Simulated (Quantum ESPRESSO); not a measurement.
## BaMn2Sb2: energy over the lowest, ferro ++ against volume, fitted and tested on a withheld row

System: BaMn2Sb2, 1 Ba, 2 Mn and 2 Sb in the cell, space group I4/mmm. From the study “How volume moves the moments of BaMn2Sb2”.

Method: PBE; plane waves with GBRV 1.5 PBE potentials (Quantum ESPRESSO 7.5). Settings shared by all rows: cutoff 544.23 eV, 8×8×8 k-mesh, fermi-dirac occupations, smearing width 0.05 eV.

Computed values, one withheld:

```csv
volume (factor),"energy over the lowest, ferro ++ (meV an atom)"
0.92,126.44
0.96,104.61
1,95.74
1.04,?
1.08,109.03
```

What energy over the lowest, ferro ++ should the row at volume = 1.04 factor hold? Fit a suitable law to the other rows.

**Law.** Energy against volume follows the Birch–Murnaghan form, which is a polynomial in the Eulerian strain: second order (which fixes B′ at 4), a parabola in t = (V/1)^(−2/3) − 1. In symbols, E = c0 + c1 t + c2 t², with energy over the lowest, ferro ++ in meV an atom.

**Fit.** Least squares on 4 rows gives c0 = 95.8138, c1 = 109.495 and c2 = 7467.38.

```csv
volume (factor),t,computed,fit,computed − fit
0.92,0.057162,126.44,126.472,-0.032
0.96,0.027588,104.61,104.518,0.092
1,0,95.74,95.814,-0.074
1.08,-0.050013,109.03,109.016,0.014
```

The slope vanishes at t = -0.007332, so the minimum lies at V = 1 × (1 + t)^(−3/2) = 1.011. That is the minimum of this magnetic state alone.

Shape and fractional positions are held, so this modulus can lie above that of a cell free to relax.

**Prediction.** At volume = 1.04 factor, t = -0.025808, so the law predicts 97.962 meV an atom. The computed value is 97.67 meV an atom, 0.292 below the prediction. The row lies between fitted rows, so this is an interpolation.

Wall times in the study that this comes from, which may hold more runs than are used here (Quantum ESPRESSO's pw.x, SCF, BaMn2Sb2, 5 atoms, k-mesh 8×8×8, cutoff 544.2 eV), all on 8 MPI ranks of Arm Neoverse V1, shared host:

| level | runs | wall time |
| --- | --- | --- |
| PBE, spin-polarised | 10 | 3 to 3.5 min each |
| PBE | 5 | 83 to 97 s each |

[Logs and program files are shortened in this print: banners, set-up blocks, solver, clock and traceback lines can be left out without a mark of their own.]

[Logs are printed without paths, hosts, clocks, repeated set-up lines and the standing remarks that a program may print on its own settings, such as how far it seeks lower states.]

[Hosts, paths, dates, database ids (printed as entryN), source tags and the programs' standing remarks are cut or masked in the printed files.]

[Where a cell is said to come from a database of computed structures, the database is the Materials Project.]
